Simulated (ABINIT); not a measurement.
Related calculations, starting from BP (F-43m).

Symmetry: F-43m, No. 216, cubic system. Conventional cell: a = 4.538 Å, b = 4.538 Å, c = 4.538 Å, α = 90.00°, β = 90.00°, γ = 90.00°. Nearest to B lie 4 P at 1.97 Å. Nearest to P lie 4 B at 1.97 Å. Farther neighbours are not listed.

```xyz
2
Lattice="0.0000 2.2690 2.2690 2.2690 0.0000 2.2690 2.2690 2.2690 0.0000" Properties=species:S:1:pos:R:3 pbc="T T T"
B     0.0000    0.0000    0.0000
P     1.1345    1.1345    1.1345
```

The cell and positions come from the Crystallography Open Database and are kept as given unless a step says otherwise.

One G0W0 run on LDA (6×6×6 mesh, 132 bands, screening to 244.9 eV, Godby-Needs plasmon pole) corrected all points of the mesh. The rows give the highest filled level at some of them and its correction, each set counted from its own valence top. Program: ABINIT 10.8.3.

```tsv
k point	LDA level (eV)	correction (eV)
(-0.333, 0.500, 0.167)	-5.188	-0.089
(-0.333, 0.333, 0.167)	-3.976	-0.077
(0.333, 0.333, 0.000)	-3.48	-0.109
(-0.333, 0.333, 0.000)	-3.045	-0.105
(0.167, 0.167, 0.000)	-1.725	-0.027
(-0.167, 0.167, 0.000)	-0.832	-0.045
Γ	0	0.000
```

Question: Fit the values against the LDA level by a straight line and predict the withheld point, (0.333, 0.167, 0.000) (LDA level = -2.508). How good is the prediction?

Least squares: the means are x = -2.607 and y = -0.064 eV; Σ(x − x̄)(y − ȳ) = 0.3722 and Σ(x − x̄)² = 20.22, so the slope is 0.01841.

correction: -0.016 +0.01841 x eV, with an r.m.s. residual of 0.022 eV. It predicts -0.063 eV; the run gave -0.083 eV, a miss of −0.020 eV, 18 % of the range of the series. The form is too simple for this series.

A rigid shift has slope zero. Here the highest filled band is stretched by 1.8 %, and over these points the correction spans 0.11 eV.

Limits: not at the basis limit.

Wall times in the study that this comes from, which may hold more runs than are used here (ABINIT, LDA, BP, 2 atoms, cutoff 34 Ha), all on 4 MPI ranks of Arm Neoverse V2, shared host:

| run | k-mesh | bands | screening cutoff | frequencies | wall time |
| --- | --- | --- | --- | --- | --- |
| SCF | 8×8×8 | – | – | – | 3.3 s |
| states at fixed density | 6×6×6 | 140 | – | – | 13 s |
| screening | 6×6×6 | 132 | 9 Ha | plasmon pole | 46 s |
| G0W0 self-energy | 6×6×6 | 132 | 9 Ha | plasmon pole | 7.5 min |

Each time is that of one step. Some steps read the files of earlier runs, which need not all be listed here.

[Paths, hosts, dates, memory and timing lines, banners, echoed tables and standing remarks are left out of the program output.]

[Logs are printed without paths, hosts, clocks, repeated set-up lines and the standing remarks that a program may print on its own settings, such as how far it seeks lower states.]

[Runs of the session that timed out or met a known fault of the program may be left out.]

[Hosts, paths, dates, database ids (printed as entryN), source tags and the programs' standing remarks are cut or masked in the printed files.]

[G0W0 gaps are taken among the corrected bands and points alone; a level outside them can change the order at an edge.]

[Where the unnamed code stands beside ABINIT at settings called matched, ABINIT's density can come from a denser mesh and the files from another edition; pairs whose starting gaps differed by over 0.03 eV were left out, so agreement reads better than it is.]
